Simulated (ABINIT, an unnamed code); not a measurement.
# H4C (I-43m): G0W0 on several meshes in ABINIT, part 2 of 2

Aim: the GW shift of H4C (I-43m) against the k mesh.

ABINIT 10.8.3.22 (patched build); LDA and many-body steps on it, plane waves. Known limits of the many-body steps: not at the basis limit; coarse k mesh.

So far. Step 4 (4×4×4): The gap on the mesh goes from 7.29 eV to 11.67 eV, a correction of +4.37 eV. Step 5 (Empty states on the mesh, 2×2×2 mesh, 48 bands): On this mesh the gap is 7.292 eV.

## Step 6: Screening, 2×2×2 mesh, 44 bands, screening to 114.3 eV

This step: RPA screening on LDA, plane waves, norm-conserving pseudopotentials.

run.abi

```
acell 3*1.0 Angstrom
rprim 
  -2.478924680900 2.478924680900 2.478924680900
  2.478924680900 -2.478924680900 2.478924680900
  2.478924680900 2.478924680900 -2.478924680900
ntypat 2
znucl 1 6
natom 5
typat 1 1 1 1 2
xred 
  0.000000000000 0.000000000000 0.746312870000
  0.746312870000 0.000000000000 0.000000000000
  0.000000000000 0.746312870000 0.000000000000
  0.253687130000 0.253687130000 0.253687130000
  0.000000000000 0.000000000000 0.000000000000
pp_dirpath "pseudos"
pseudos "H.upf, C.upf"
ecut 37
ngkpt 2 2 2
nshiftk 1
shiftk 0 0 0
kptopt 1
chksymbreak 0
istwfk *1
occopt 1
irdwfk 1
optdriver 3
nband 44
ecuteps 4.2
inclvkb 2
awtr 1
symchi 1
indata_prefix "in"
outdata_prefix "out"
tmpdata_prefix "tmp"
```

Launch:

```sh
$ abinit run.abi > log
```

Numbers of over 12 decimals in the logs are rounded to 6 here.

The program printed:

```text
.Version 10.8.3.22 of ABINIT. v10.8.2 released Aug 2026.

 Symmetries : space group I-4 3 m (#217); Bravais cI (body-center cubic)
[... echo of the input left out ...]
== DATASET  1 ==================================================================
-   mpi_nproc: 1, omp_nthreads: -1 (-1 if OMP is not activated)

--- !DatasetInfo
iteration_state: {dtset: 1, }
dimensions: {natom: 5, nkpt: 3, mband: 44, nsppol: 1, nspinor: 1, nspden: 1, mpw: 4434, }
cutoff_energies: {ecut:  37.0, pawecutdg:  -1.0, }
electrons: {nelect:   8.00000000E+00, charge:   0.00000000E+00, occopt:   1.00000000E+00, tsmear:   1.00000000E-02, }

 SCREENING: Calculation of the susceptibility and dielectric matrices

 Based on a program developped by R.W. Godby, V. Olevano, G. Onida, and L. Reining.
 Incorporated in ABINIT by V. Olevano, G.-M. Rignanese, and M. Torrent.
.Using double precision arithmetic ; gwpc =  8

[... cell and pseudopotentials left out ...]
--------------------------------------------------------------------------------

 ==== K-mesh for the wavefunctions ====
 Number of points in the irreducible wedge :     3
[... list of points left out ...]
 Together with 24 symmetry operations and time-reversal symmetry
 yields     8 points in the full Brillouin Zone.

 ==== Q-mesh for the screening function ====
 Number of points in the irreducible wedge :     3
[... list of points left out ...]
 Together with 24 symmetry operations and time-reversal symmetry
 yields     8 points in the full Brillouin Zone.

 setmesh: FFT mesh size selected  =    25x   25x   25
          total number of points  =        15625

 vcoul_init : cutoff-mode = AUXILIARY_FUNCTION
 q-points for optical limit:   1
     1)      0.000010    0.000020    0.000030

- screening: taking advantage of time-reversal symmetry
- Maximum band index for partially occupied states nbvw = 4
- Remaining bands to be divided among processors   nbcw = 40
- Number of bands treated by each node ~40

 Number of electrons calculated from density =    8.0000; Expected =    8.0000
 average of density, n =  0.019456
 r_s =    2.3065
 omega_plasma =   13.4548 [eV]

 calculating chi0 at frequencies [eV] :
  1    0.000000E+00    0.000000E+00
  2    0.000000E+00    1.345480E+01

--------------------------------------------------------------------------------
  q-point number  1        q = ( 0.000000, 0.000000, 0.000000) [r.l.u.]
--------------------------------------------------------------------------------
[... chi0 elements left out ...]
 For q-point:  0.000010 0.000020 0.000030
  dielectric constant =   1.6749
  dielectric constant without local fields =   1.8897

  Average fulfillment of the sum rule on Im[epsilon] for q-point    1 :     63.27  [%]
[... wings left out ...]
  q-point number  2        q = ( 0.500000, 0.000000, 0.000000) [r.l.u.]
--------------------------------------------------------------------------------
[... chi0 elements left out ...]
  Average fulfillment of the sum rule on Im[epsilon] for q-point    2 :     73.73  [%]

 [... 1 further q-points ...]
```

Numbers from this step:

```
ε∞ with local fields, on this mesh, along the program's q direction : 1.675
the same without local fields                                       : 1.890
plasma frequency                                                    : 13.45 eV
plane waves in the screening matrix                                 : 177
```

## Step 7: 2×2×2

This step: G0W0 on LDA, plane waves, norm-conserving pseudopotentials.

Changes to run.abi since step 6:

```diff
@@ -26,8 +26,15 @@
 irdwfk 1
-optdriver 3
+optdriver 4
 nband 44
+gwcalctyp 0
+ecutsigx 37
+symsigma 1
+nkptgw 1
+kptgw 
+  0.0000000000 0.0000000000 0.0000000000
+bdgw 
+  2 8
 ecuteps 4.2
-inclvkb 2
-awtr 1
-symchi 1
+irdscr 1
+ppmodel 1
 indata_prefix "in"
```

Launch:

```sh
$ abinit run.abi > log
```

The program printed:

```text
.Version 10.8.3.22 of ABINIT. v10.8.2 released Aug 2026.

 Symmetries : space group I-4 3 m (#217); Bravais cI (body-center cubic)
[... echo of the input left out ...]
== DATASET  1 ==================================================================
-   mpi_nproc: 1, omp_nthreads: -1 (-1 if OMP is not activated)

--- !DatasetInfo
iteration_state: {dtset: 1, }
dimensions: {natom: 5, nkpt: 3, mband: 44, nsppol: 1, nspinor: 1, nspden: 1, mpw: 4434, }
cutoff_energies: {ecut:  37.0, pawecutdg:  -1.0, }
electrons: {nelect:   8.00000000E+00, charge:   0.00000000E+00, occopt:   1.00000000E+00, tsmear:   1.00000000E-02, }

 SIGMA: Calculation of the GW corrections

 Based on a program developped by R.W. Godby, V. Olevano, G. Onida, and L. Reining.
 Incorporated in ABINIT by V. Olevano, G.-M. Rignanese, and M. Torrent.
.Using double precision arithmetic ; gwpc =  8

[... cell and pseudopotentials left out ...]
--------------------------------------------------------------------------------

 ==== K-mesh for the wavefunctions ====
 Number of points in the irreducible wedge :     3
[... list of points left out ...]
 Together with 24 symmetry operations and time-reversal symmetry
 yields     8 points in the full Brillouin Zone.

 ==== Q-mesh for screening function ====
 Number of points in the irreducible wedge :     3
[... list of points left out ...]
 Together with 24 symmetry operations and time-reversal symmetry
 yields     8 points in the full Brillouin Zone.

 vcoul_init : cutoff-mode = AUXILIARY_FUNCTION
 q-points for optical limit:   1
     1)      0.000010    0.000020    0.000030
 setmesh: FFT mesh size selected  =    40x   40x   40
          total number of points  =        64000

 Number of electrons calculated from density =    8.0000; Expected =    8.0000
[...]
number of q-points in BZ                            8
 number of frequencies for dSigma/dE                 9
 frequency step for dSigma/dE [eV]                0.25
 number of omega for Sigma on real axis              0
 max omega for Sigma on real axis  [eV]           0.00
 zcut for avoiding poles [eV]                     0.10

 EPSILON^-1 parameters (SCR file):
 dimension of the eps^-1 matrix on file            177
 dimension of the eps^-1 matrix used               177
 number of plane-waves for wavefunctions          4417
 number of bands                                    44
 number of q-points in IBZ                           3
 number of frequencies                               2
 number of real frequencies                          1
 number of imag frequencies                          1

 matrix elements of self-energy operator (all in [eV])

 Perturbative Calculation

--- !SelfEnergy_ee
iteration_state: {dtset: 1, }
kpoint     : [   0.000,    0.000,    0.000, ]
spin       : 1
KS_gap     :    7.292
QP_gap     :   11.371
Delta_QP_KS:    4.078
data: !SigmaeeData |
     Band     E0 <VxcDFT>   SigX SigC(E0)      Z dSigC/dE  Sig(E)    E-E0       E
        2  -6.945 -14.089 -18.636   1.974   0.846  -0.182 -16.266  -2.177  -9.122
        3  -6.945 -14.089 -18.636   1.974   0.846  -0.182 -16.266  -2.177  -9.122
        4  -6.945 -14.089 -18.636   1.974   0.846  -0.182 -16.266  -2.177  -9.122
        5   0.347  -6.483  -2.533  -1.836   0.899  -0.112  -4.582   1.901   2.248
        6   5.306  -8.462  -3.398  -2.042   0.890  -0.124  -5.772   2.690   7.996
        7   5.306  -8.462  -3.398  -2.042   0.890  -0.124  -5.772   2.690   7.996
        8   5.306  -8.462  -3.398  -2.042   0.890  -0.124  -5.772   2.690   7.996

== END DATASET(S) ==============================================================
================================================================================

 -outvars: echo values of variables after computation  --------
           etotal      0.0000000000E+00
            nband          44
             nkpt           3
          spgroup         217
 [... the other variables as echoed above ...]

 Calculation completed.
```

This step gave:

```
G0W0 gap on the points computed              : 11.37 eV
starting gap on the mesh                     : 7.292 eV
k of the valence top                         : 0, 0, 0
k of the conduction bottom                   : 0, 0, 0
Z at the valence top                         : 0.846
Z at the conduction bottom                   : 0.899
least direct G0W0 gap on the computed points : 11.37 eV
```

Against G0W0 in ABINIT (4×4×4 mesh, 44 bands, screening to 114.3 eV, Godby-Needs plasmon pole), the gap moves by −0.297 eV.

## Step 8: The runs together

| run | mesh | bands | screening cutoff (eV) | DFT gap (eV) | gap on the mesh (eV) | direct (eV) | ε∞ used |
| --- | --- | --- | --- | --- | --- | --- | --- |
| 4×4×4 | 4×4×4 | 44 | 114.3 | 7.292 | 11.667 | 11.667 | 1.61 |
| 2×2×2 | 2×2×2 | 44 | 114.3 | 7.292 | 11.370 | 11.370 | 1.67 |

## Step 9: Summary of results

| Property | Result |
| --- | --- |
| 4×4×4 | 11.667 eV |
| 2×2×2 | 11.370 eV |
| known limits | not at the basis limit; coarse k mesh |

**Reading.** 2×2×2: −0.297 eV against 4×4×4. Bands and cutoff are finite, so the gap is not at the basis limit. The miss can reach some tenths of an eV and take either sign; the mesh is an error of its own. In the G0W0 runs levels were corrected at 1 k point alone, so a gap called «on the mesh» is the least over those, and an edge elsewhere would be missed.

[Paths, hosts, dates, memory and timing lines, banners, echoed tables and standing remarks are left out of the program output.]

[Logs are printed without paths, hosts, clocks, repeated set-up lines and the standing remarks that a program may print on its own settings, such as how far it seeks lower states.]

[Runs of the session that timed out or met a known fault of the program may be left out.]

[Hosts, paths, dates, database ids (printed as entryN), source tags and the programs' standing remarks are cut or masked in the printed files.]

[G0W0 gaps are taken among the corrected bands and points alone; a level outside them can change the order at an edge.]

[Where the unnamed code stands beside ABINIT at settings called matched, ABINIT's density can come from a denser mesh and the files from another edition; pairs whose starting gaps differed by over 0.03 eV were left out, so agreement reads better than it is.]
